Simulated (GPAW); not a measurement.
Ga2O3 (C2/m), treated twice.

It takes space group C2/m (No. 12, monoclinic). The conventional cell has a = 12.214 Å, b = 3.037 Å, c = 5.798 Å, α = 90.00°, β = 103.83°, γ = 90.00°. Nearest to Ga lie 4 O at 1.83 to 1.86 Å. Nearest to Ga lie 6 O at 1.94 to 2.07 Å. Nearest to O lie 3 Ga at 1.83 to 1.94 Å. Nearest to O lie 4 Ga at 1.86 to 2.07 Å. Nearest to O lie 3 Ga at 1.83 to 1.94 Å. Farther neighbours and most contacts between anions are not listed.

```xyz
10
Lattice="6.1070 -1.5185 0.0000 6.1070 1.5185 0.0000 -1.3860 0.0000 5.6300" Properties=species:S:1:pos:R:3 pbc="T T T"
Ga    0.0041    0.0000    4.4736
Ga   10.8240    0.0000    1.1564
Ga    7.6096    0.0000    1.7679
Ga    3.2184    0.0000    3.8621
O     1.8570    0.0000    0.6182
O     8.9710    0.0000    5.0118
O     1.3361    0.0000    3.1708
O     9.4919    0.0000    2.4592
O     5.7013    0.0000    1.4447
O     5.1267    0.0000    4.1853
```

The cell and positions come from the Crystallography Open Database and are kept as given unless a step says otherwise.

The first (GPAW, one-shot HSE06 on PBE, PAW, 4×4×4 mesh, static) moved the gap on the mesh from 2.43 eV to 4.17 eV.

Q: What gap does the second give (GPAW, G0W0 on PBE, PAW, 4×4×4 mesh, 163 bands, screening to 78 eV, Godby-Needs plasmon pole)?

4.36 eV, that is +0.20 eV from the first. The hybrid holds a fixed share of exchange, while G0W0 computes the screening of this system.

These stock PAW sets were not made for GW; the filled d or f shell of Ga lies in the frozen core, which bears on start and correction.

In the G0W0 run levels were corrected at 2 k points alone, so a gap called «on the mesh» is the least over those, and an edge elsewhere would be missed.

Measured cost of this study's runs, whether or not they are used above (GPAW, Ga2O3, 10 atoms, cutoff 600 eV), all on 4 MPI ranks of Intel Xeon Platinum 8259CL at 2.50GHz (Skylake/Cascade Lake), shared host:

| run | level | k-mesh | bands | screening cutoff | frequencies | wall time |
| --- | --- | --- | --- | --- | --- | --- |
| SCF | PBE | 8×8×4 | – | – | – | 2.6 min |
| states at fixed density | PBE | 4×4×4 | 361 | – | – | 5.2 min |
| G0W0 | PBE | 4×4×4 | 163 | 78 eV | plasmon pole | 21 min |
| hybrid levels | HSE06 on PBE | 4×4×4 | – | – | – | 19 s |

Each time is that of one step. Some steps read the files of earlier runs, which need not all be listed here.

[Paths, hosts, dates, memory and timing lines, banners, echoed tables and standing remarks are left out of the program output.]

[Logs are printed without paths, hosts, clocks, repeated set-up lines and the standing remarks that a program may print on its own settings, such as how far it seeks lower states.]

[Runs of the session that timed out or met a known fault of the program may be left out.]

[Hosts, paths, dates, database ids (printed as entryN), source tags and the programs' standing remarks are cut or masked in the printed files.]
